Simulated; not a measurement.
**CdH2S2 (model structure) sheet: optical absorption**

Aim: how much light one layer of CdH2S2 (model structure) absorbs, and at which energies. The structure is a model built here, which may or may not match a known phase.

Main program and level: unnamed code; DFT, PBE, plane-wave PAW, default files, scalar-relativistic, independent-particle optical response without local fields.

### 1. Starting point

The cell holds 5 atoms: 1 Cd, 2 S and 2 H. Its edges and angles: a = 4.330 Å, b = 4.330 Å, c = 33.753 Å, α = 90.0°, β = 90.0°, γ = 59.1°. All O replaced by S in a single layer of CdH2O2. Vacuum lies along c. The height across the vacuum is the one that the program set for its solve, not the one typed.

### 2. Relaxation

Spectra hang on bond lengths, so the cell is first brought to its minimum.

This step: DFT, PBE, plane-wave PAW, default files, scalar-relativistic, relaxation.

Input file input.yaml:

```yaml
crystal:
  lattice:
    - [4.33039271, 0.0, 0.0]
    - [2.22193568, 3.71689425, 0.0]
    - [0.0, 0.0, 20.12061827]
  atoms:
    - { symbol: Cd, position: [0.31739198, 0.32824498, 0.5] }
    - { symbol: S, position: [0.0, 0.0, 0.56778171] }
    - { symbol: S, position: [0.64563695, 0.64563695, 0.43221829] }
    - { symbol: H, position: [0.09091684, 0.91059284, 0.62366516] }
    - { symbol: H, position: [0.73504411, 0.55472011, 0.37633484] }
  periodic: [true, true, false]
kpoints:
  mp_grid: { grid: [7, 7, 1] }
scf:
  occupations: { method: fermi_dirac, width: 0.05 }
hamiltonian:
  xc: pbe
  pseudopotentials: { kind: paw }
output:
  forces: true
  stress: true
relax:
  f_tol: 0.02
  max_steps: 50
  cell: {}
```

Run with:

```
dft run input.yaml --threads 4 --pin off --max-ram 8192MiB --backend cpu --events-out ev --progress --plain --runs-dir out
```

Numbers of over 12 decimals in the logs are rounded to 6 here.

Output:

```text
Warning: crystal.periodic: the lattice vector that does not repeat stood 0.000° off the slab's normal, 20.121 Å along it as the deck builds it. The run solves the slab on a vector along the normal, 33.753 Å long, with every atom where it was (on the deck's vector they left 15.14 Å outside them, and the widest stretch free of ions among them is 1.36 Å). A fractional position that the run reports is one of the run's ce [...]
crystal.periodic: the lattice vector that does not repeat stood 0.000° off the slab's normal, 20.121 Å along it as the deck builds it. The run solves the slab on a vector along the normal, 33.753 Å long, with every atom where it was (on the deck's vector they left 15.14 Å outside them, and the widest stretch free of ions among them is 1.36 Å). A fractional position that the run reports is one of the run's cell, which [...]
Engine: dft, x86_64-unknown-linux-gnu
Pseudopotentials: kind: paw
Pseudopotential: Cd, paw, valence charge 20, recommended cutoff 420 eV (normal), Cd.paw
Pseudopotential: S, paw, valence charge 6, recommended cutoff 420 eV (normal), S.paw
Pseudopotential: H, paw, valence charge 1, recommended cutoff 420 eV (normal), H.paw
Functional definition: PBE
  parameter kappa = 0.804
  parameter beta = 0.066725
  exchange = pbe_x(kappa = kappa, mu = beta*pi^2/3)
  correlation = pbe_c(beta = beta)
Crystal: 5 atoms, lattice volume = 543.273 Å³
Basis set: ecut = 420 eV, 10619 PW (Γ), exchange–correlation on 60×60×480 points (8 copies of the dense FFT grid, shifted against one another)
Bands: 22, of which v1, the nominal top of the filled ones, is band 17 counted from 1 (16 counted from 0)
Symmetry: 2 space group operations
Space group: C2 (ITA 5), of the structure as read, at distance tolerance 8.2e-5 Å
k-points: 16 of 49 (time reversal used)
Non-local potential: Cd, projectors of the file, l = 0: 3, l = 1: 2, l = 2: 2, l = 3: 1
Non-local potential: S, projectors of the file, l = 0: 2, l = 1: 2, l = 2: 2
Non-local potential: H, projectors of the file, l = 0: 2, l = 1: 1
PAW form: soft (Blöchl's): semilocal exchange-correlation on the pseudo side does not see the compensation charge
PAW one-centre angular grid: Cd, 590 points (default); XC on 64 Gauss nodes
PAW one-centre angular grid: S, 110 points (default); XC on 64 Gauss nodes
PAW one-centre angular grid: H, 110 points (default); XC on 64 Gauss nodes
Initial density: superposition of atomic densities (neutral atoms: chi_scale 0, normalization atom), corrected by the library's trained network
Initial wavefunctions: pseudopotential atomic-orbital guess
Functional: x = pbe(κ = 0.804, μ = 0.219515), c = pbe(β = 0.066725)
SCF iter   1: F=—  HF=-10090.553789 eV  |F-HF|=—  |Δ(HF+E_count)|=         —  Δρ=8.08e-4  dr2=1.73e-2  ethr=1.77e-3  ⟨swp⟩=15.2  Hψ=2897  notcnv=0
preconditioner: auto → Resta (q_TF=auto, 1.719 Å⁻¹)  ε∞=1.5  [insulator: Δε(μ)=2.332 eV  Ē_g=11.132 eV  σ=0.050 eV  W_gap=1.00  n_scr=40 (ndim 8)  ℏωp=8.1 eV  f_vac=0.803  D(μ)=0.00/eV (n_scr^D=0)  ε∞_Penn≈1.5  vacuum switching on, ρ_ref=9.0e-3 e/Å³]
SCF iter   2: F=—  HF=-10090.554377 eV  |F-HF|=—  |Δ(HF+E_count)|=   5.88e-4  Δρ=4.87e-4  dr2=3.99e-3  ethr=5.09e-5  ⟨swp⟩=2.6  Hψ=795  notcnv=0  defer=15
SCF iter   3: F=—  HF=-10090.555830 eV  |F-HF|=—  |Δ(HF+E_count)|=   1.45e-3  Δρ=2.17e-4  dr2=5.66e-4  ethr=1.17e-5  ⟨swp⟩=2.0  Hψ=519  notcnv=0  defer=15
SCF iter   4: F=—  HF=-10090.555908 eV  |F-HF|=—  |Δ(HF+E_count)|=   7.80e-5  Δρ=6.94e-5  dr2=2.19e-5  ethr=1.66e-6  ⟨swp⟩=2.8  Hψ=677  notcnv=0  defer=15
SCF iter   5: F=—  HF=-10090.555880 eV  |F-HF|=—  |Δ(HF+E_count)|=   2.83e-5  Δρ=2.18e-5  dr2=1.85e-6  ethr=6.45e-8  ⟨swp⟩=2.5  Hψ=673  notcnv=0  defer=15
SCF iter   6: F=—  HF=-10090.555880 eV  |F-HF|=—  |Δ(HF+E_count)|=   8.64e-8  Δρ=7.27e-6  dr2=2.80e-7  ethr=5.44e-9  ⟨swp⟩=2.4  Hψ=660  notcnv=0  defer=15
SCF iter   7: F=-10090.555880 eV  HF=-10090.555880 eV  |F-HF|=3.70e-8  |Δ(HF+E_count)|=   5.31e-8  Δρ=2.00e-6  dr2=1.90e-8  ethr=2.94e-10  ⟨swp⟩=5.9  Hψ=1398  notcnv=0
SCF 1 converged in 7 iterations: F = -10090.555880 eV  dr2 = 1.90e-8
  greatest PAW one-centre occupation: 1.000 electrons in one spin orbital (limit 2), on the Cd atom at site 0 (counted from 0), in its partial waves of l = 0
relax step   1: F+E_penalty+E_count = -10090.55587996 eV  Δ(F+E_penalty+E_count) = +0.000e0 eV  max|allowed force component| = 6.565e0 eV/Å  Δτ_max = 0.0000 Å  P = -1.242 N/m  Ω = 543.273 Å³  fix = [c, alpha, beta]  reactions: c +0.000 N/m; alpha +0.000, beta +0.000 N/m/rad  (7 SCF iters, dr2 threshold 1.00e-7 eV, accepted)
Crystal: 5 atoms, lattice volume = 535.112 Å³
Basis set: ecut = 420 eV, 10419 PW (Γ), exchange–correlation on 60×60×480 points (8 copies of the dense FFT grid, shifted against one another)
Initial density: handed on by an earlier stage of this run
Initial wavefunctions: those handed on with the density
iter 1 solved again at ethr=8.67e-4 eV; its pass at ethr=3.10e-3 eV (dr2=2.95e-1 eV) is discarded
SCF iter   1: F=—  HF=-10091.511116 eV  |F-HF|=—  |Δ(HF+E_count)|=         —  Δρ=8.16e-3  dr2=3.02e-1  ethr=8.67e-4  ⟨swp⟩=1.6  Hψ=2511  notcnv=0
preconditioner: auto → Resta (q_TF=auto, 1.723 Å⁻¹)  ε∞=1.5  [insulator: Δε(μ)=2.304 eV  Ē_g=11.114 eV  σ=0.050 eV  W_gap=1.00  n_scr=40 (ndim 8)  ℏωp=8.2 eV  f_vac=0.810  D(μ)=0.00/eV (n_scr^D=0)  ε∞_Penn≈1.5  vacuum switching on, ρ_ref=9.0e-3 e/Å³]
SCF iter   2: F=—  HF=-10091.449089 eV  |F-HF|=—  |Δ(HF+E_count)|=   6.20e-2  Δρ=2.97e-3  dr2=2.86e-2  ethr=8.67e-4  ⟨swp⟩=4.1  Hψ=708  notcnv=0  defer=1
SCF iter   3: F=—  HF=-10091.446074 eV  |F-HF|=—  |Δ(HF+E_count)|=   3.01e-3  Δρ=1.60e-3  dr2=5.86e-3  ethr=8.40e-5  ⟨swp⟩=2.2  Hψ=693  notcnv=0  defer=11
SCF iter   4: F=—  HF=-10091.446642 eV  |F-HF|=—  |Δ(HF+E_count)|=   5.68e-4  Δρ=1.44e-4  dr2=1.00e-4  ethr=1.72e-5  ⟨swp⟩=2.1  Hψ=474  notcnv=0  defer=11
SCF iter   5: F=—  HF=-10091.446694 eV  |F-HF|=—  |Δ(HF+E_count)|=   5.21e-5  Δρ=6.83e-5  dr2=2.70e-5  ethr=2.94e-7  ⟨swp⟩=3.1  Hψ=735  notcnv=0  defer=13
SCF iter   6: F=—  HF=-10091.446688 eV  |F-HF|=—  |Δ(HF+E_count)|=   6.57e-6  Δρ=1.55e-5  dr2=1.35e-6  ethr=7.93e-8  ⟨swp⟩=2.5  Hψ=550  notcnv=0  defer=14
SCF iter   7: F=-10091.446688 eV  HF=-10091.446688 eV  |F-HF|=6.02e-8  |Δ(HF+E_count)|=   8.52e-8  Δρ=4.55e-6  dr2=6.90e-8  ethr=1.47e-9  ⟨swp⟩=5.9  Hψ=1474  notcnv=0
SCF 2 converged in 7 iterations: F = -10091.446688 eV  dr2 = 6.90e-8
[...]
SCF iter   5: F=—  HF=-10091.412064 eV  |F-HF|=—  |Δ(HF+E_count)|=   2.18e-7  Δρ=5.06e-5  dr2=1.04e-5  ethr=1.79e-7  ⟨swp⟩=2.9  Hψ=730  notcnv=0
SCF iter   6: F=—  HF=-10091.412068 eV  |F-HF|=—  |Δ(HF+E_count)|=   4.14e-6  Δρ=2.76e-5  dr2=3.30e-6  ethr=3.07e-8  ⟨swp⟩=2.4  Hψ=659  notcnv=0
SCF iter   7: F=-10091.412067 eV  HF=-10091.412067 eV  |F-HF|=1.47e-8  |Δ(HF+E_count)|=   8.80e-7  Δρ=3.20e-6  dr2=3.96e-8  ethr=1.47e-9  ⟨swp⟩=4.7  Hψ=1764  notcnv=0
SCF 3 converged in 7 iterations: F = -10091.412067 eV  dr2 = 3.96e-8
relax step   3: F+E_penalty+E_count = -10091.41206724 eV  Δ(F+E_penalty+E_count) = +3.462e-2 eV  max|allowed force component| = 1.471e0 eV/Å  Δτ_max = 0.1430 Å  P = +1.350 N/m  Ω = 529.491 Å³  energy of the carried Pulay correction = +1.235e-3 eV  fix = [c, alpha, beta]  (7 SCF iters, dr2 threshold 5.00e-7 eV, rejected (line search))
[...]
relax step   4: F+E_penalty+E_count = -10091.55067198 eV  Δ(F+E_penalty+E_count) = -1.040e-1 eV  max|allowed force component| = 7.754e-1 eV/Å  Δτ_max = 0.0663 Å  P = +0.144 N/m  Ω = 529.538 Å³  energy of the carried Pulay correction = +1.230e-3 eV  fix = [c, alpha, beta]  reactions: c +0.000 N/m; alpha -0.000, beta -0.000 N/m/rad  (10 SCF iters, accepted)
[...]
relax step   5: F+E_penalty+E_count = -10091.59050869 eV  Δ(F+E_penalty+E_count) = -3.984e-2 eV  max|allowed force component| = 2.394e-1 eV/Å  Δτ_max = 0.0686 Å  P = +0.018 N/m  Ω = 524.228 Å³  energy of the carried Pulay correction = +1.715e-3 eV  fix = [c, alpha, beta]  reactions: c +0.000 N/m; alpha -0.000, beta -0.000 N/m/rad  (6 SCF iters, dr2 threshold 5.00e-7 eV, accepted)
[...]
relax step   6: F+E_penalty+E_count = -10091.59947327 eV  Δ(F+E_penalty+E_count) = -8.965e-3 eV  max|allowed force component| = 1.421e-1 eV/Å  Δτ_max = 0.0285 Å  P = -0.008 N/m  Ω = 522.198 Å³  energy of the carried Pulay correction = +1.901e-3 eV  fix = [c, alpha, beta]  reactions: c +0.000 N/m; alpha -0.000, beta -0.000 N/m/rad  (6 SCF iters, dr2 threshold 5.00e-7 eV, accepted)
[...]
relax step   7: F+E_penalty+E_count = -10091.60922679 eV  Δ(F+E_penalty+E_count) = -9.754e-3 eV  max|allowed force component| = 8.613e-2 eV/Å  Δτ_max = 0.0812 Å  P = +0.034 N/m  Ω = 519.909 Å³  energy of the carried Pulay correction = +2.112e-3 eV  fix = [c, alpha, beta]  reactions: c -0.000 N/m; alpha -0.000, beta -0.000 N/m/rad  (6 SCF iters, dr2 threshold 5.00e-7 eV, accepted)
[...]
relax step   8: F+E_penalty+E_count = -10091.61143587 eV  Δ(F+E_penalty+E_count) = -2.209e-3 eV  max|allowed force component| = 2.740e-1 eV/Å  Δτ_max = 0.0764 Å  P = +0.186 N/m  Ω = 516.586 Å³  energy of the carried Pulay correction = +2.420e-3 eV  fix = [c, alpha, beta]  reactions: c +0.000 N/m; alpha -0.000, beta -0.000 N/m/rad  (6 SCF iters, dr2 threshold 4.64e-7 eV, accepted)
[...]
relax step   9: F+E_penalty+E_count = -10091.61590010 eV  Δ(F+E_penalty+E_count) = -4.464e-3 eV  max|allowed force component| = 8.804e-3 eV/Å  Δτ_max = 0.0553 Å  P = +0.021 N/m  Ω = 519.304 Å³  energy of the carried Pulay correction = +2.168e-3 eV  fix = [c, alpha, beta]  reactions: c -0.000 N/m; alpha -0.000, beta -0.000 N/m/rad  (5 SCF iters, dr2 threshold 5.00e-7 eV, accepted)
Initial wavefunctions: pseudopotential atomic-orbital guess (no wavefunctions were taken with the density)
iter 1 solved again at ethr=1.77e-6 eV; its pass at ethr=3.10e-3 eV (dr2=6.02e-4 eV) is discarded
SCF iter   1: F=—  HF=-10091.614329 eV  |F-HF|=—  |Δ(HF+E_count)|=         —  Δρ=5.09e-5  dr2=1.74e-6  ethr=1.77e-6  ⟨swp⟩=3.9  Hψ=3576  notcnv=0
eigensolver tolerance schedule: the retry pair's looser diagonalisation over-reported the residual by 344.10 of it (diagonalisation noise at 0.24 of the residual, at the tolerance the schedule requests for it); recorded, not acted on — ethr = c·dr2/N_el stays at c = 1.0e-1
preconditioner: auto → Resta (q_TF=auto, 1.732 Å⁻¹)  ε∞=1.6  [insulator: Δε(μ)=2.265 eV  Ē_g=10.797 eV  σ=0.050 eV  W_gap=1.00  n_scr=30 (ndim 8)  ℏωp=8.3 eV  f_vac=0.800  D(μ)=0.00/eV (n_scr^D=0)  ε∞_Penn≈1.6  vacuum switching on, ρ_ref=8.5e-3 e/Å³]
SCF iter   2: F=—  HF=-10091.614324 eV  |F-HF|=—  |Δ(HF+E_count)|=   4.96e-6  Δρ=2.55e-5  dr2=4.75e-7  ethr=5.13e-9  ⟨swp⟩=3.2  Hψ=813  notcnv=0
SCF iter   3: F=—  HF=-10091.614397 eV  |F-HF|=—  |Δ(HF+E_count)|=   7.34e-5  Δρ=4.24e-6  dr2=6.44e-8  ethr=1.40e-9  ⟨swp⟩=2.1  Hψ=596  notcnv=0
SCF iter   4: F=—  HF=-10091.614400 eV  |F-HF|=—  |Δ(HF+E_count)|=   2.32e-6  Δρ=7.61e-7  dr2=1.75e-9  ethr=1.89e-10  ⟨swp⟩=3.5  Hψ=855  notcnv=0
SCF iter   5: F=—  HF=-10091.614400 eV  |F-HF|=—  |Δ(HF+E_count)|=   1.05e-7  Δρ=2.53e-7  dr2=3.56e-10  ethr=5.16e-12  ⟨swp⟩=2.1  Hψ=569  notcnv=0
SCF iter   6: F=-10091.614400 eV  HF=-10091.614400 eV  |F-HF|=2.69e-9  |Δ(HF+E_count)|=   2.19e-9  Δρ=6.49e-8  dr2=1.33e-11  ethr=1.00e-12  ⟨swp⟩=6.7  Hψ=2297  notcnv=0
SCF 10 converged in 6 iterations: F = -10091.614400 eV  dr2 = 1.33e-11
relax step  10: F+E_penalty+E_count = -10091.61439974 eV  Δ(F+E_penalty+E_count) = +1.500e-3 eV  max|allowed force component| = 8.978e-3 eV/Å  Δτ_max = 0.0000 Å  P = +0.006 N/m  Ω = 519.304 Å³  fix = [c, alpha, beta]  reactions: c -0.000 N/m; alpha +0.000, beta +0.000 N/m/rad  stress off target by 2.25e-2 N/m on what of the cell is left free  SCF on the basis re-selected at this cell (its energy is not comparable with the rows above)  (6 SCF iters)
basis re-selected at this cell: Δ(F+E_penalty+E_count) = +1.500e-3 eV, ΔP = -0.015 N/m vs the last step (what re-selecting the basis moved, of the pressure what is left beyond the Pulay correction that the steps carried, after the strain that the cell walked since its last selection, with what the two solves' SCF thresholds leave and, on support functions, any second-order correction that the steps lacked; it is no m [...]
SCF converged after 6 iterations
Free energy (F): -10091.614400 eV
Harris-Foulkes:  -10091.614400 eV  (|F-HF|=2.69e-9)
Internal energy: -10091.614400 eV  (E = F + TS)
E sigma→0 (E₀):  -10091.614400 eV
Fermi energy:    -3.616578 eV
--- Per-component energies (eV) ---
  E_band       = -891.054579
  E_kinetic    = 743.457321
  E_local      = -53231.995478  (includes V_loc(G=0)·N_el)
  E_nonlocal   = 94.881748
  E_hartree    = 26236.510422
  E_xc         = -387.123325
  E_vxc        = -417.154709  (∫ρ·V_xc dr)
  E_paw        = -5286.193258  (= ΣΔE_a)
  E_vpaw       = -553.262233  (= ΣTr[D̂ρ^β])
  E_aug_tail   = -0.002374  (compensation charges beyond the density's cutoff)
  E_ewald      = 21738.850546
  E_smearing   = -0.000000  (= −TS)
  E_closure    = -0.000000  (closes the sum)
  Σ components = -10091.614400   (vs F -10091.614400, Δ=0.00e0)
--- Forces (eV/Å), atoms counted from 1 ---
  atom   1  Cd     0.00321167    -0.00566170     0.00000000
  atom   2  S     -0.00897832    -0.00333201    -0.00162207
  atom   3  S      0.00746675     0.00599667     0.00162207
  atom   4  H      0.00221022     0.00323427    -0.00068595
  atom   5  H     -0.00391013    -0.00023758     0.00068595
  max |Σ_I F_I| component: 3.47e-7 eV/Å
--- 2D stress c σ (N/m, compression-positive) ---
        0.014514       0.014114       0.000000
        0.014114      -0.002361       0.000000
        0.000000       0.000000       0.000000
  P = ½ c Tr σ = 0.0061 N/m
--- Relaxed structure (9 steps of the walk, 8 accepted, 1 SCFs on fresh bases) ---
  F+E_penalty+E_count = -10091.61439974 eV   max|allowed force component| = 8.978e-3 eV/Å   (the final SCF, on the basis selected at the relaxed cell)
  cell:  # Å, volume = 519.3044 Å³
    - [4.172504, -0.105502, 0]
    - [2.050367, 3.635507, 0]
    - [0, 0, 33.752878]
  atoms:
    - { symbol: Cd, position: [0.354637, 0.291000, 0.298058] }
    - { symbol: S, position: [0.023770, -0.043684, 0.335249] }
    - { symbol: S, position: [0.689321, 0.621867, 0.260867] }
    - { symbol: H, position: [0.041452, 0.965827, 0.375242] }
    - { symbol: H, position: [0.679810, 0.604185, 0.220874] }
```

Run time: 16 s. Hardware: 4 threads of AMD EPYC 9R45, shared host; peak memory 0.87 GiB; 58 s of CPU time.

With the open boundary the program solves in a cell lengthened to 33.8 Å along the normal; volumes below are of that cell.

Step by step:

```csv
step,energy less that of the first step (eV),largest force component (eV/Å),volume (Å³)
1,0.0000,6.5647,543.27
2,-0.8908,1.8805,535.11
3,-0.8562,1.4708,529.49
4,-0.9948,0.7754,529.54
5,-1.0346,0.2394,524.23
6,-1.0436,0.1421,522.20
7,-1.0533,0.0861,519.91
8,-1.0556,0.2740,516.59
9,-1.0600,0.0088,519.30
10*,-1.0585,0.0090,519.30
```

Relaxation steps marked * repeat the geometry before them on a plane-wave basis chosen anew for their cell, so energy and pressure can jump there. Relaxation step 3 was tried and not accepted.

Forces are held to the 2 operations that the run works with; a distortion that breaks them can't arise in this run.

```csv
cell as run,before,after,change
a (Å),4.330,4.174,-3.6 %
b (Å),4.330,4.174,-3.6 %
γ (°),59.13,62.03,+4.9 %
```

The atoms that moved most (Å, along periodic axes as changes of fractional coordinates times the final cell, across vacuum about the mean position):

```csv
atom,dx,dy,dz,length
H5,-0.129,0.186,-0.117,0.255
H4,-0.093,0.206,0.117,0.255
S3,0.134,-0.091,0.109,0.195
S2,0.010,-0.161,-0.109,0.195
Cd1,0.079,-0.139,0.000,0.160
```

Final coordinates:

```xyz
5
Lattice="4.1725 -0.1055 0.0000 2.0504 3.6355 0.0000 0.0000 0.0000 33.7529" Properties=species:S:1:pos:R:3
Cd    2.0764    1.0205   10.0603
S     0.0096   -0.1613   11.3156
S     4.1513    2.1881    8.8050
H     2.1533    3.5069   12.6655
H     4.0753    2.1248    7.4551
```

The relaxation ends with a largest force component of 0.0090 eV/Å.

(Part 1 of 2 ends here.)

[Logs are printed without paths, hosts, clocks, repeated set-up lines and the standing remarks that a program may print on its own settings, such as how far it seeks lower states.]

[Hosts, paths, dates, database ids (printed as entryN), source tags and the programs' standing remarks are cut or masked in the printed files.]
